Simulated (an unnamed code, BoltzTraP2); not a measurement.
# Strain and the band edges of RaF2

What does a small strain do to the gap and valleys of RaF2?

Main program and level: unnamed code; DFT PBEsol, scalar-relativistic, plane waves, PAW.

The database entry behind the starting cell is an old determination (1936), so it need not match the best structure at ambient conditions.

### 1. The structure

Symmetry: Fm-3m, No. 225, cubic system. Conventional cell: a = 6.368 Å, b = 6.368 Å, c = 6.368 Å, α = 90.00°, β = 90.00°, γ = 90.00°. Nearest to Ra lie 8 F at 2.76 Å. Nearest to F lie 4 Ra at 2.76 Å. Farther neighbours and most contacts between anions are not listed.

Coordinates:

```cif
data_structure
_symmetry_space_group_name_H-M 'P 1'
_symmetry_Int_Tables_number 1
_cell_length_a 4.5029
_cell_length_b 4.5029
_cell_length_c 4.5029
_cell_angle_alpha 60.000
_cell_angle_beta 60.000
_cell_angle_gamma 60.000
_cell_volume 64.56
loop_
_atom_site_label
_atom_site_type_symbol
_atom_site_fract_x
_atom_site_fract_y
_atom_site_fract_z
_atom_site_occupancy
Ra1 Ra 0.00000 0.00000 0.00000 1
F2 F 0.25000 0.25000 0.25000 1
F3 F 0.75000 0.75000 0.75000 1
```

### 2. The cell as tabulated

The cell keeps its given size, so that the results do not carry the functional's error in volume. Symmetry or small forces leave the ions in place.

input.yaml

```yaml
crystal:
  lattice:
    - [0.0, 3.184, 3.184]
    - [3.184, 0.0, 3.184]
    - [3.184, 3.184, 0.0]
  atoms:
    - { symbol: Ra, position: [0.0, 0.0, 0.0] }
    - { symbol: F, position: [0.25, 0.25, 0.25] }
    - { symbol: F, position: [0.75, 0.75, 0.75] }
kpoints:
  mp_grid: { grid: [6, 6, 6] }
hamiltonian:
  xc: pbesol
scf:
  occupations: { method: gaussian, width: 0.02 }
output:
  forces: true
  stress: true
  eigenvalues: true
  populations: true
```

Run with:

```
$ dft run input.yaml --threads 4 --pin off --max-ram 9216MiB --backend cpu --events-out ev --progress --plain --runs-dir out
```

Numbers of over 12 decimals in the logs are rounded to 6 here.

Output:

```text
Engine: dft, aarch64-unknown-linux-gnu
Pseudopotentials: kind: paw
Pseudopotential: Ra, paw, valence charge 20, recommended cutoff 540 eV (normal), Ra.paw
Pseudopotential: F, paw, valence charge 7, recommended cutoff 420 eV (normal), F.paw
Functional definition: PBEsol
  exchange = pbesol_x
  correlation = pbesol_c
Crystal: 3 atoms, lattice volume = 64.558 Å³
[...]
k-point 1: bands = [... 13 lower, 3.4772, 4.2961, 4.4854, 4.4854, 11.2816, 14.2843, 14.2843, 16.0759]
  k-point 2: bands = [... 13 lower, 3.9366, 4.1173, 4.5018, 4.5018, 12.5993, 14.1957, 14.1957, 14.9489]
  k-point 15: bands = [... 13 lower, 4.2837, 4.3144, 4.3769, 4.4454, 12.0357, 14.3666, 15.1077, 15.6390]
--- Löwdin populations: 3 sites ---
  site symbol       q [e]
     0     Ra     18.2139
     1      F      7.7825
     2      F      7.7825
  spilling = 0.006500 (of n_electrons = 34.000000)
[key lines of the parts left out:]
SCF converged after 9 iterations
Free energy (F): -16792.041594 eV
Fermi energy:    7.622464 eV
P = ⅓ Tr σ = -0.9615 GPa (-9.615 kbar)
```

Elapsed: 0.95 s, on 4 threads of Arm Neoverse V2, shared host; peak memory 0.5 GiB.

Numbers from this step:

```yaml
free_energy: -16792.0416 eV
pressure: -0.9615 GPa
energy_per_atom: -5597.3472 eV
volume_per_atom: 21.52 Å³/atom
vbm_k: 0.1667, 0.3333, -0.5
cbm_k: 0, 0, 0
gap_on_the_ground_state_mesh: 5.969 eV
direct_gap_on_the_ground_state_mesh: 6.114 eV
```

At this level the gap is 5.97 eV on the k-mesh of the self-consistent run, which can miss the band edges.

### 3. Curvature at the band edges

Central differences along 13 directions give the curvature at each extremum. Two step lengths are used, which the caption names.

input.yaml, the sections that differ from step 2:

```yaml
scf:
  occupations: { method: gaussian, width: 0.01 }
  n_extra_bands: 9
output:
  eigenvalues: true
  eigenstates:
    kpoints:
      - [0.0, 0.0, 0.0]
      - [0.0, 0.004053995, 0.004053995]
      - [0.004053995, 0.0, 0.004053995]
      - [0.004053995, 0.004053995, 0.0]
      - [0.002866607, 0.002866607, 0.005733214]
      - [-0.002866607, 0.002866607, 0.0]
      - [0.002866607, 0.005733214, 0.002866607]
      - [-0.002866607, 0.0, 0.002866607]
      [... 98 more points cut here ...]
checkpoint:
  read: start.run
  write: ck
  compress: false
  write_wavefunctions: false
  write_every: 100000
# crystal, kpoints, hamiltonian: as in step 2
```

Output:

```text
Warning: checkpoint.read: basis.xc_grid differs: saved 2, current 1 (points along each axis for each point of the dense box; where the key is left out runs that use forces, runs that use the stress, dielectric runs by a finite field, finite-displacement phonons, runs of phonons.displacement_patterns under a GGA or a meta-GGA, phonons by method: dfpt, dielectric runs by the response, runs on support functions, runs on [...]
[...]
--- Band table (eV; the first three rows and the last of 16) ---
  k-point 0: bands = [... 13 lower, 3.1845, 4.4930, 4.4930, 4.4930, 10.6069, 14.3775, 14.3775, 16.4907, ... 5 higher]
  k-point 1: bands = [... 13 lower, 3.4773, 4.2962, 4.4855, 4.4855, 11.2816, 14.2844, 14.2844, 16.0760, ... 5 higher]
  k-point 2: bands = [... 13 lower, 3.9367, 4.1174, 4.5019, 4.5019, 12.5994, 14.1958, 14.1958, 14.9489, ... 5 higher]
  k-point 15: bands = [... 13 lower, 4.2838, 4.3145, 4.3770, 4.4455, 12.0357, 14.3666, 15.1077, 15.6390, ... 5 higher]
[key lines of the parts left out:]
SCF converged after 3 iterations
Free energy (F): -16792.041653 eV
Fermi energy:    7.622459 eV
```

Wall time 2.5 s (4 threads); peak memory 0.51 GiB.

Numbers from this step:

```
free energy                     : -16792.0417 eV
gap                             : 5.941 eV
least direct gap at the extrema : 6.114 eV
```

Principal masses from central differences at 0.008 and 0.03 1/Å; none where several bands meet, where no mass tensor could be fitted or where the gap at the point is too small for a parabola. Band extrema:

```csv
band,point,k1,k2,k3,valleys in the zone,degeneracy,E - E_VBM (eV),direct gap there (eV),m1 (m_e),m2 (m_e),m3 (m_e),DOS mass of one valley (m_e),conductivity mass (m_e),non-parabolicity (1/eV)
conduction,Γ,0,0,0,1,1,5.941,6.114,0.412,0.412,0.412,0.412,0.412,-
valence,Γ-K 0.65,0,0.2442,-0.2442,12,1,0,8.042,2.44,3.02,7.57,3.82,3.43,-
```

The refined gap is 5.941 eV, 28 meV under the value on the ground-state mesh, which misses an extremum. Spin–orbit coupling is left out, and with these heavy atoms it can move the edges and change the masses.

### 4. Strained cell: uniform, +0.5 %

Uniform scaling of the cell gives the volume potentials and the stiffness against it.

The cell differs from the one that the last finished run ended in (a 4.503 → 4.525 Å, b 4.503 → 4.525 Å, c 4.503 → 4.525 Å).

input.yaml

```yaml
crystal:
  lattice:
    - [0.0, 3.19992, 3.19992]
    - [3.19992, 0.0, 3.19992]
    - [3.19992, 3.19992, 0.0]
  atoms:
    - { symbol: Ra, position: [0.0, 0.0, 0.0] }
    - { symbol: F, position: [0.25, 0.25, 0.25] }
    - { symbol: F, position: [0.75, 0.75, 0.75] }
kpoints:
  mp_grid: { grid: [6, 6, 6] }
hamiltonian:
  xc: pbesol
scf:
  occupations: { method: gaussian, width: 0.01 }
  n_extra_bands: 6
output:
  forces: true
  stress: true
  eigenvalues: true
  eigenstates:
    kpoints:
      - [0.0, 0.0, 0.0]
      - [0.0, -0.244166902, 0.244166902]
      - [-0.244166902, 0.0, 0.244166902]
      - [-0.244166902, 0.244166902, 0.0]
      - [-0.244166902, -0.488333805, -0.244166902]
      - [-0.244166902, -0.244166902, -0.488333805]
      - [-0.488333805, -0.244166902, -0.244166902]
  write_potential: true
  volumetric_format: npy
```

Output:

```text
[...]
Crystal: 3 atoms, lattice volume = 65.531 Å³
Basis set: ecut = 540 eV, 1893 PW (Γ), exchange–correlation on 80×80×80 points (8 copies of the dense FFT grid, shifted against one another)
Bands: 23, of which v1, the nominal top of the filled ones, is band 17 counted from 1 (16 counted from 0)
Symmetry: 48 space group operations
[...]
k-points: 16 of 216
[...]
k-point 0: bands = [... 13 lower, 3.0711, 4.3434, 4.3434, 4.3434, 10.3939, 14.1617, 14.1617, 16.2132, ... 2 higher]
  k-point 1: bands = [... 13 lower, 3.3521, 4.1500, 4.3339, 4.3339, 11.0594, 14.0695, 14.0695, 15.8073, ... 2 higher]
  k-point 2: bands = [... 13 lower, 3.8014, 3.9644, 4.3439, 4.3439, 12.3682, 13.9795, 13.9795, 14.7154, ... 2 higher]
  k-point 15: bands = [... 13 lower, 4.1366, 4.1763, 4.2037, 4.2785, 11.8569, 14.1245, 14.8761, 15.3756, ... 2 higher]
[key lines of the parts left out:]
SCF converged after 9 iterations
Free energy (F): -16792.033459 eV
Fermi energy:    7.433829 eV
P = ⅓ Tr σ = -1.7068 GPa (-17.068 kbar)
```

Run time: 1.2 s. Hardware: 4 threads; peak memory 0.51 GiB.

From the run's Fermi level; bands 1 to 17 are filled. Levels at the listed points:

```csv
k1,k2,k3,band 15 (eV),band 16 (eV),band 17 (eV),band 18 (eV),band 19 (eV),band 20 (eV)
0,0,0,-3.09,-3.09,-3.09,2.96,6.728,6.728
0,-0.2442,0.2442,-3.511,-3.189,-2.931,5.074,6.417,6.501
-0.2442,0,0.2442,-3.511,-3.189,-2.931,5.074,6.417,6.501
-0.2442,0.2442,0,-3.511,-3.189,-2.931,5.074,6.417,6.501
-0.2442,-0.4883,-0.2442,-3.511,-3.189,-2.931,5.074,6.417,6.501
-0.2442,-0.2442,-0.4883,-3.511,-3.189,-2.931,5.074,6.417,6.501
-0.4883,-0.2442,-0.2442,-3.511,-3.189,-2.931,5.074,6.417,6.501
```

The pressure is -1.71 GPa.

The run ends at a pressure of -1.71 GPa.

### 5. Strained cell: uniform, -0.5 %

The same strain reversed: the difference of the two runs gives the linear term.

The cell differs from the one that the last finished run ended in (a 4.525 → 4.480 Å, b 4.525 → 4.480 Å, c 4.525 → 4.480 Å).

Changes to input.yaml since step 4:

```diff
@@ -2,5 +2,5 @@
   lattice:
-    - [0.0, 3.19992, 3.19992]
-    - [3.19992, 0.0, 3.19992]
-    - [3.19992, 3.19992, 0.0]
+    - [0.0, 3.16808, 3.16808]
+    - [3.16808, 0.0, 3.16808]
+    - [3.16808, 3.16808, 0.0]
   atoms:
```

Output:

```text
[...]
Crystal: 3 atoms, lattice volume = 63.594 Å³
Basis set: ecut = 540 eV, 1837 PW (Γ), exchange–correlation on 80×80×80 points (8 copies of the dense FFT grid, shifted against one another)
Bands: 23, of which v1, the nominal top of the filled ones, is band 17 counted from 1 (16 counted from 0)
Symmetry: 48 space group operations
[...]
k-points: 16 of 216
[...]
k-point 0: bands = [... 13 lower, 3.3002, 4.6461, 4.6461, 4.6461, 10.8242, 14.5970, 14.5970, 16.7736, ... 2 higher]
  k-point 1: bands = [... 13 lower, 3.6052, 4.4459, 4.6407, 4.6407, 11.5083, 14.5029, 14.5029, 16.3496, ... 2 higher]
  k-point 2: bands = [... 13 lower, 4.0751, 4.2747, 4.6641, 4.6641, 12.8346, 14.4158, 14.4158, 15.1866, ... 2 higher]
  k-point 15: bands = [... 13 lower, 4.4345, 4.4554, 4.5556, 4.6174, 12.2176, 14.6136, 15.3433, 15.9074, ... 2 higher]
[key lines of the parts left out:]
SCF converged after 9 iterations
Free energy (F): -16792.044977 eV
Fermi energy:    7.815577 eV
P = ⅓ Tr σ = -0.1547 GPa (-1.547 kbar)
```

The job ended after 1.1 s (4 threads; peak memory 0.5 GiB).

From the run's Fermi level; bands 1 to 17 are filled. Levels at the listed points:

```csv
k1,k2,k3,band 15 (eV),band 16 (eV),band 17 (eV),band 18 (eV),band 19 (eV),band 20 (eV)
0,0,0,-3.169,-3.169,-3.169,3.009,6.781,6.781
0,-0.2442,0.2442,-3.619,-3.249,-2.981,5.096,6.53,6.554
-0.2442,0,0.2442,-3.619,-3.249,-2.981,5.096,6.53,6.554
-0.2442,0.2442,0,-3.619,-3.249,-2.981,5.096,6.53,6.554
-0.2442,-0.4883,-0.2442,-3.619,-3.249,-2.981,5.096,6.53,6.554
-0.2442,-0.2442,-0.4883,-3.619,-3.249,-2.981,5.096,6.53,6.554
-0.4883,-0.2442,-0.2442,-3.619,-3.249,-2.981,5.096,6.53,6.554
```

The pressure is -0.15 GPa.

The run ends at a pressure of -0.15 GPa.

### 6. Strained cell: along z, +0.5 %

A stretch along z lowers the symmetry: it can split degenerate edges and shift valleys on the z axis against those on x and y.

The cell differs from the one that the last finished run ended in (a 4.480 → 4.514 Å, b 4.480 → 4.514 Å, c 4.480 → 4.503 Å).

Changes to input.yaml since step 5:

```diff
@@ -2,5 +2,5 @@
   lattice:
-    - [0.0, 3.16808, 3.16808]
-    - [3.16808, 0.0, 3.16808]
-    - [3.16808, 3.16808, 0.0]
+    - [0.0, 3.184, 3.19992]
+    - [3.184, 0.0, 3.19992]
+    - [3.184, 3.184, 0.0]
   atoms:
```

Output:

```text
[...]
Crystal: 3 atoms, lattice volume = 64.881 Å³
Basis set: ecut = 540 eV, 1837 PW (Γ), exchange–correlation on 80×80×80 points (8 copies of the dense FFT grid, shifted against one another)
Bands: 23, of which v1, the nominal top of the filled ones, is band 17 counted from 1 (16 counted from 0)
Symmetry: 16 space group operations
[...]
k-points: 30 of 216
[...]
k-point 0: bands = [... 13 lower, 3.1495, 4.4358, 4.4465, 4.4465, 10.5353, 14.2771, 14.3336, 16.3606, ... 2 higher]
  k-point 1: bands = [... 13 lower, 3.4354, 4.2471, 4.4327, 4.4369, 11.2070, 14.1910, 14.2339, 15.9845, ... 2 higher]
  k-point 2: bands = [... 13 lower, 3.8914, 4.0660, 4.4473, 4.4506, 12.5218, 14.1124, 14.1343, 14.8705, ... 2 higher]
  k-point 29: bands = [... 13 lower, 4.1671, 4.2858, 4.4655, 4.4655, 11.7912, 13.8146, 16.1840, 17.1330, ... 2 higher]
[key lines of the parts left out:]
SCF converged after 9 iterations
Free energy (F): -16792.039251 eV
Fermi energy:    7.560702 eV
P = ⅓ Tr σ = -1.2168 GPa (-12.168 kbar)
```

It took 1.8 s on 4 threads; peak memory 0.55 GiB.

From the run's Fermi level; bands 1 to 17 are filled. Levels at the listed points:

```csv
k1,k2,k3,band 15 (eV),band 16 (eV),band 17 (eV),band 18 (eV),band 19 (eV),band 20 (eV)
0,0,0,-3.125,-3.114,-3.114,2.975,6.716,6.773
0,-0.2442,0.2442,-3.542,-3.209,-2.949,5.071,6.463,6.515
-0.2442,0,0.2442,-3.542,-3.209,-2.949,5.071,6.463,6.515
-0.2442,0.2442,0,-3.558,-3.212,-2.949,5.1,6.433,6.524
-0.2442,-0.4883,-0.2442,-3.542,-3.209,-2.949,5.071,6.463,6.515
-0.2442,-0.2442,-0.4883,-3.558,-3.212,-2.949,5.1,6.433,6.524
-0.4883,-0.2442,-0.2442,-3.542,-3.209,-2.949,5.071,6.463,6.515
```

The run ends at a pressure of -1.22 GPa.

### 7. Strained cell: along z, -0.5 %

The same strain reversed: the difference of the two runs gives the linear term.

The cell differs from the one that the last finished run ended in (a 4.514 → 4.492 Å, b 4.514 → 4.492 Å, γ 59.8 → 60.2°).

Changes to input.yaml since step 6:

```diff
@@ -2,4 +2,4 @@
   lattice:
-    - [0.0, 3.184, 3.19992]
-    - [3.184, 0.0, 3.19992]
+    - [0.0, 3.184, 3.16808]
+    - [3.184, 0.0, 3.16808]
     - [3.184, 3.184, 0.0]
```

Output:

```text
[...]
Crystal: 3 atoms, lattice volume = 64.235 Å³
Basis set: ecut = 540 eV, 1837 PW (Γ), exchange–correlation on 80×80×80 points (8 copies of the dense FFT grid, shifted against one another)
Bands: 23, of which v1, the nominal top of the filled ones, is band 17 counted from 1 (16 counted from 0)
Symmetry: 16 space group operations
[...]
k-points: 30 of 216
[...]
k-point 0: bands = [... 13 lower, 3.2245, 4.5402, 4.5402, 4.5511, 10.6787, 14.4215, 14.4794, 16.5657, ... 2 higher]
  k-point 1: bands = [... 13 lower, 3.5198, 4.3457, 4.5349, 4.5392, 11.3566, 14.3349, 14.3790, 16.1654, ... 2 higher]
  k-point 2: bands = [... 13 lower, 3.9827, 4.1694, 4.5540, 4.5574, 12.6772, 14.2574, 14.2802, 15.0275, ... 2 higher]
  k-point 29: bands = [... 13 lower, 4.2487, 4.4041, 4.5985, 4.5985, 11.9200, 14.0287, 16.3533, 17.2344, ... 2 higher]
[key lines of the parts left out:]
SCF converged after 9 iterations
Free energy (F): -16792.043118 eV
Fermi energy:    7.687796 eV
P = ⅓ Tr σ = -0.6999 GPa (-6.999 kbar)
```

Wall time 1.7 s (4 threads); peak memory 0.54 GiB.

From the run's Fermi level; bands 1 to 17 are filled. Levels at the listed points:

```csv
k1,k2,k3,band 15 (eV),band 16 (eV),band 17 (eV),band 18 (eV),band 19 (eV),band 20 (eV)
0,0,0,-3.148,-3.148,-3.137,2.991,6.734,6.792
0,-0.2442,0.2442,-3.589,-3.231,-2.966,5.098,6.48,6.538
-0.2442,0,0.2442,-3.589,-3.231,-2.966,5.098,6.48,6.538
-0.2442,0.2442,0,-3.573,-3.228,-2.966,5.069,6.511,6.529
-0.2442,-0.4883,-0.2442,-3.589,-3.231,-2.966,5.098,6.48,6.538
-0.2442,-0.2442,-0.4883,-3.573,-3.228,-2.966,5.069,6.511,6.529
-0.4883,-0.2442,-0.2442,-3.589,-3.231,-2.966,5.098,6.48,6.538
```

The run ends at a pressure of -0.70 GPa.

### 8. Strained cell: shear along [111], +0.5 %

A shear along [111] gives the trigonal potential and C44. The ions follow it, since the sublattices can shift against each other.

The cell differs from the one that the last finished run ended in (a 4.492 → 4.525 Å, b 4.492 → 4.525 Å, c 4.503 → 4.525 Å, α 59.9 → 59.3°, β 59.9 → 59.3°, γ 60.2 → 59.3°).

Changes to input.yaml since step 7:

```diff
@@ -2,5 +2,5 @@
   lattice:
-    - [0.0, 3.184, 3.16808]
-    - [3.184, 0.0, 3.16808]
-    - [3.184, 3.184, 0.0]
+    - [0.03184, 3.19992, 3.19992]
+    - [3.19992, 0.03184, 3.19992]
+    - [3.19992, 3.19992, 0.03184]
   atoms:
@@ -31 +31,5 @@
   volumetric_format: npy
+relax:
+  adjacent_minimum: "off"
+  f_tol: 0.002
+  max_steps: 30
```

Output:

```text
[...]
k-point 31: bands = [... 13 lower, 3.8558, 4.3313, 4.5141, 4.5141, 13.4886, 13.8683, 14.1974, 14.1974, ... 2 higher]
--- Relaxed structure (3 steps of the walk, 2 accepted, 0 SCFs on fresh bases) ---
  F+E_penalty+E_count = -16792.04022765 eV   max|allowed force component| = 4.831e-4 eV/Å
  atoms:
    - { symbol: Ra, position: [0, 0, -2.2747358441979004e-19] }
    - { symbol: F, position: [0.249025, 0.249025, 0.249025] }
    - { symbol: F, position: [0.750975, 0.750975, 0.750975] }
[key lines of the parts left out:]
SCF converged after 6 iterations
Free energy (F): -16792.040228 eV
Fermi energy:    7.625943 eV
P = ⅓ Tr σ = -0.9548 GPa (-9.548 kbar)
```

The job ended after 3.9 s (4 threads; peak memory 0.56 GiB).

(Part 1 of 2 ends here.)

[Launcher and loader lines and one remark on files are left out of these logs.]

[Logs are printed without paths, hosts, clocks, repeated set-up lines and the standing remarks that a program may print on its own settings, such as how far it seeks lower states.]

[Hosts, paths, dates, database ids (printed as entryN), source tags and the programs' standing remarks are cut or masked in the printed files.]
